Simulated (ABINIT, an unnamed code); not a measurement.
# Converging GW for RbBr (Pm-3m) in ABINIT, part 2 of 2

Wanted: a converged G0W0 gap of RbBr (Pm-3m), or an estimate of the limit.

ABINIT 10.8.3.22 (patched build); LDA and many-body steps on it, plane waves. Known limits of the many-body steps: not at the basis limit; no spin-orbit coupling; coarse k mesh.

So far. Step 3 (Screening, 4×4×4 mesh, 22 bands, screening to 62.6 eV): Local fields lower ε∞ by 15 %. On a Γ-centred mesh this coarse the value itself is usually too large, while a short band sum pulls it down. Step 4 (22 bands, 62.6 eV): The gap on the mesh goes from 3.67 eV to 6.15 eV, a correction of +2.48 eV.

**6. 54 bands, 114.3 eV**

This step: G0W0 on LDA, plane waves, norm-conserving pseudopotentials.

File run.abi:

```
acell 3*1.0 Angstrom
rprim 
  4.126077300000 0.000000000000 0.000000000000
  0.000000000000 4.126077300000 0.000000000000
  0.000000000000 0.000000000000 4.126077300000
ntypat 2
znucl 37 35
natom 2
typat 1 2
xred 
  0.000000000000 0.000000000000 0.000000000000
  0.500000000000 0.500000000000 0.500000000000
pp_dirpath "pseudos"
pseudos "Rb.upf, Br.upf"
ecut 18
ngkpt 4 4 4
nshiftk 1
shiftk 0 0 0
kptopt 1
chksymbreak 0
istwfk *1
occopt 1
irdwfk 1
optdriver 4
nband 54
gwcalctyp 0
ecutsigx 18
symsigma 1
nkptgw 2
kptgw 
  0.5000000000 0.5000000000 0.0000000000
  0.0000000000 0.0000000000 0.0000000000
bdgw 
  6 10
  6 11
ecuteps 4.2
irdscr 1
ppmodel 1
indata_prefix "in"
outdata_prefix "out"
tmpdata_prefix "tmp"
```

Run with:

```bash
abinit run.abi > log
```

Numbers of over 12 decimals in the logs are rounded to 6 here.

The program printed:

```text
.Version 10.8.3.22 of ABINIT. v10.8.2 released Aug 2026.

 Symmetries : space group Pm -3 m (#221); Bravais cP (primitive cubic)
[... echo of the input left out ...]
== DATASET  1 ==================================================================
-   mpi_nproc: 1, omp_nthreads: -1 (-1 if OMP is not activated)

--- !DatasetInfo
iteration_state: {dtset: 1, }
dimensions: {natom: 2, nkpt: 10, mband: 54, nsppol: 1, nspinor: 1, nspden: 1, mpw: 1750, }
cutoff_energies: {ecut:  18.0, pawecutdg:  -1.0, }
electrons: {nelect:   1.60000000E+01, charge:   0.00000000E+00, occopt:   1.00000000E+00, tsmear:   1.00000000E-02, }

 SIGMA: Calculation of the GW corrections

 Based on a program developped by R.W. Godby, V. Olevano, G. Onida, and L. Reining.
 Incorporated in ABINIT by V. Olevano, G.-M. Rignanese, and M. Torrent.
.Using double precision arithmetic ; gwpc =  8

[... cell and pseudopotentials left out ...]
--------------------------------------------------------------------------------

 ==== K-mesh for the wavefunctions ====
 Number of points in the irreducible wedge :    10
[... list of points left out ...]
 Together with 48 symmetry operations and time-reversal symmetry
 yields    64 points in the full Brillouin Zone.

 ==== Q-mesh for screening function ====
 Number of points in the irreducible wedge :    10
[... list of points left out ...]
 Together with 48 symmetry operations and time-reversal symmetry
 yields    64 points in the full Brillouin Zone.

 vcoul_init : cutoff-mode = AUXILIARY_FUNCTION
 q-points for optical limit:   1
     1)      0.000010    0.000020    0.000030
 setmesh: FFT mesh size selected  =    30x   30x   30
          total number of points  =        27000

 Number of electrons calculated from density =   16.0000; Expected =   16.0000
[...]
number of omega for Sigma on real axis              0
 max omega for Sigma on real axis  [eV]           0.00
 zcut for avoiding poles [eV]                     0.10

 EPSILON^-1 parameters (SCR file):
 dimension of the eps^-1 matrix on file            179
 dimension of the eps^-1 matrix used               179
 number of plane-waves for wavefunctions          1743
 number of bands                                    54
 number of q-points in IBZ                          10
 number of frequencies                               2
 number of real frequencies                          1
 number of imag frequencies                          1

 matrix elements of self-energy operator (all in [eV])

 Perturbative Calculation

--- !SelfEnergy_ee
iteration_state: {dtset: 1, }
kpoint     : [   0.500,    0.500,    0.000, ]
spin       : 1
KS_gap     :    4.993
QP_gap     :    7.559
Delta_QP_KS:    2.566
data: !SigmaeeData |
     Band     E0 <VxcDFT>   SigX SigC(E0)      Z dSigC/dE  Sig(E)    E-E0       E
        6  -1.140 -12.018 -16.113   2.385   0.804  -0.244 -13.393  -1.375  -2.515
        7  -1.140 -12.018 -16.113   2.385   0.804  -0.244 -13.393  -1.375  -2.515
        8  -0.062 -12.756 -16.559   2.273   0.808  -0.238 -13.992  -1.236  -1.298
[...]
--- !SelfEnergy_ee
iteration_state: {dtset: 1, }
kpoint     : [   0.000,    0.000,    0.000, ]
spin       : 1
KS_gap     :    3.832
QP_gap     :    6.298
Delta_QP_KS:    2.466
data: !SigmaeeData |
     Band     E0 <VxcDFT>   SigX SigC(E0)      Z dSigC/dE  Sig(E)    E-E0       E
[...]
10   5.256  -7.801  -3.306  -2.870   0.857  -0.167  -6.408   1.392   6.649
       11   5.256  -7.801  -3.306  -2.870   0.857  -0.167  -6.408   1.392   6.649

== END DATASET(S) ==============================================================
================================================================================

 -outvars: echo values of variables after computation  --------
           etotal      0.0000000000E+00
            nband          54
             nkpt          10
          spgroup         221
 [... the other variables as echoed above ...]

 Calculation completed.
```

Numbers from this step:

* G0W0 gap on the points computed: 6.122 eV
* starting gap on the mesh: 3.673 eV
* k of the valence top: 0.5, 0.5, 0
* k of the conduction bottom: 0, 0, 0
* Z at the valence top: 0.808
* Z at the conduction bottom: 0.857
* least direct G0W0 gap on the computed points: 6.298 eV

Against G0W0 in ABINIT (4×4×4 mesh, 22 bands, screening to 62.6 eV, Godby-Needs plasmon pole), the gap moves by −0.028 eV.

**7. Screening, 4×4×4 mesh, 122 bands, screening to 176.9 eV**

This step: RPA screening on LDA, plane waves, norm-conserving pseudopotentials.

Edit run.abi of step 6 so:

```diff
@@ -23,17 +23,8 @@
 irdwfk 1
-optdriver 4
-nband 54
-gwcalctyp 0
-ecutsigx 18
-symsigma 1
-nkptgw 2
-kptgw 
-  0.5000000000 0.5000000000 0.0000000000
-  0.0000000000 0.0000000000 0.0000000000
-bdgw 
-  6 10
-  6 11
-ecuteps 4.2
-irdscr 1
-ppmodel 1
+optdriver 3
+nband 122
+ecuteps 6.5
+inclvkb 2
+awtr 1
+symchi 1
 indata_prefix "in"
```

Run with:

```bash
abinit run.abi > log
```

The program printed:

```text
.Version 10.8.3.22 of ABINIT. v10.8.2 released Aug 2026.

 Symmetries : space group Pm -3 m (#221); Bravais cP (primitive cubic)
[... echo of the input left out ...]
== DATASET  1 ==================================================================
-   mpi_nproc: 1, omp_nthreads: -1 (-1 if OMP is not activated)

--- !DatasetInfo
iteration_state: {dtset: 1, }
dimensions: {natom: 2, nkpt: 10, mband: 122, nsppol: 1, nspinor: 1, nspden: 1, mpw: 1750, }
cutoff_energies: {ecut:  18.0, pawecutdg:  -1.0, }
[...]
--------------------------------------------------------------------------------
[... chi0 elements left out ...]
 For q-point:  0.000010 0.000020 0.000030
  dielectric constant =   2.8550
  dielectric constant without local fields =   3.3908

  Average fulfillment of the sum rule on Im[epsilon] for q-point    1 :     86.08  [%]
[... wings left out ...]
  q-point number  2        q = ( 0.250000, 0.000000, 0.000000) [r.l.u.]
--------------------------------------------------------------------------------
[... chi0 elements left out ...]
  Average fulfillment of the sum rule on Im[epsilon] for q-point    2 :     94.22  [%]

 [... 8 further q-points ...]
```

Numbers from this step:

```yaml
eps_infinity_with_local_fields_on_this_mesh_along_the_program_s_q_direction: 2.855
the_same_without_local_fields: 3.391
plasma_frequency: 17.72 eV
plane_waves_in_the_screening_matrix: 389
```

**8. 122 bands, 176.9 eV**

This step: G0W0 on LDA, plane waves, norm-conserving pseudopotentials.

Edit run.abi of step 7 so:

```diff
@@ -23,8 +23,17 @@
 irdwfk 1
-optdriver 3
+optdriver 4
 nband 122
+gwcalctyp 0
+ecutsigx 18
+symsigma 1
+nkptgw 2
+kptgw 
+  0.5000000000 0.5000000000 0.0000000000
+  0.0000000000 0.0000000000 0.0000000000
+bdgw 
+  6 10
+  6 11
 ecuteps 6.5
-inclvkb 2
-awtr 1
-symchi 1
+irdscr 1
+ppmodel 1
 indata_prefix "in"
```

Run with:

```bash
abinit run.abi > log
```

The program printed:

```text
.Version 10.8.3.22 of ABINIT. v10.8.2 released Aug 2026.

 Symmetries : space group Pm -3 m (#221); Bravais cP (primitive cubic)
[... echo of the input left out ...]
== DATASET  1 ==================================================================
-   mpi_nproc: 1, omp_nthreads: -1 (-1 if OMP is not activated)

--- !DatasetInfo
iteration_state: {dtset: 1, }
dimensions: {natom: 2, nkpt: 10, mband: 122, nsppol: 1, nspinor: 1, nspden: 1, mpw: 1750, }
cutoff_energies: {ecut:  18.0, pawecutdg:  -1.0, }
[...]
Band     E0 <VxcDFT>   SigX SigC(E0)      Z dSigC/dE  Sig(E)    E-E0       E
[...]
10   5.256  -7.801  -3.306  -3.084   0.855  -0.170  -6.596   1.205   6.461
       11   5.256  -7.801  -3.306  -3.084   0.855  -0.170  -6.596   1.205   6.461

== END DATASET(S) ==============================================================
================================================================================

 -outvars: echo values of variables after computation  --------
           etotal      0.0000000000E+00
            nband         122
             nkpt          10
          spgroup         221
 [... the other variables as echoed above ...]

 Calculation completed.
```

Numbers from this step:

* G0W0 gap on the points computed: 6.284 eV
* starting gap on the mesh: 3.673 eV
* k of the valence top: 0.5, 0.5, 0
* k of the conduction bottom: 0, 0, 0
* least direct G0W0 gap on the computed points: 6.453 eV

Against G0W0 in ABINIT (4×4×4 mesh, 54 bands, screening to 114.3 eV, Godby-Needs plasmon pole), the gap moves by +0.162 eV.

**9. The runs together**

```
                run   mesh  bands  screening cutoff (eV)  DFT gap (eV)  gap on the mesh (eV)  direct (eV)  ε∞ used
  22 bands, 62.6 eV  4×4×4     22                   62.6         3.673                 6.150        6.337     2.85
 54 bands, 114.3 eV  4×4×4     54                  114.3         3.673                 6.122        6.298     2.85
122 bands, 176.9 eV  4×4×4    122                  176.9         3.673                 6.284        6.453     2.85
```

**10. What came out**

| Item | Value |
| --- | --- |
| 22 bands, 62.6 eV | 6.150 eV |
| 54 bands, 114.3 eV | 6.122 eV |
| 122 bands, 176.9 eV | 6.284 eV |
| known limits | not at the basis limit; no spin-orbit coupling; coarse k mesh |

From the first rung to the last the gap moves by +0.13 eV. The gap turns back along the series, so no limit is drawn from it. In the G0W0 runs levels were corrected at 2 k points alone, so a gap called «on the mesh» is the least over those, and an edge elsewhere would be missed. The 4×4×4 mesh is coarse for this cell, which bears on the long-range parts of exchange and screening. The many-body steps are scalar-relativistic: spin-orbit coupling is not in them.

[Paths, hosts, dates, memory and timing lines, banners, echoed tables and standing remarks are left out of the program output.]

[Logs are printed without paths, hosts, clocks, repeated set-up lines and the standing remarks that a program may print on its own settings, such as how far it seeks lower states.]

[Runs of the session that timed out or met a known fault of the program may be left out.]

[Hosts, paths, dates, database ids (printed as entryN), source tags and the programs' standing remarks are cut or masked in the printed files.]

[G0W0 gaps are taken among the corrected bands and points alone; a level outside them can change the order at an edge.]

[Where the unnamed code stands beside ABINIT at settings called matched, ABINIT's density can come from a denser mesh and the files from another edition; pairs whose starting gaps differed by over 0.03 eV were left out, so agreement reads better than it is.]
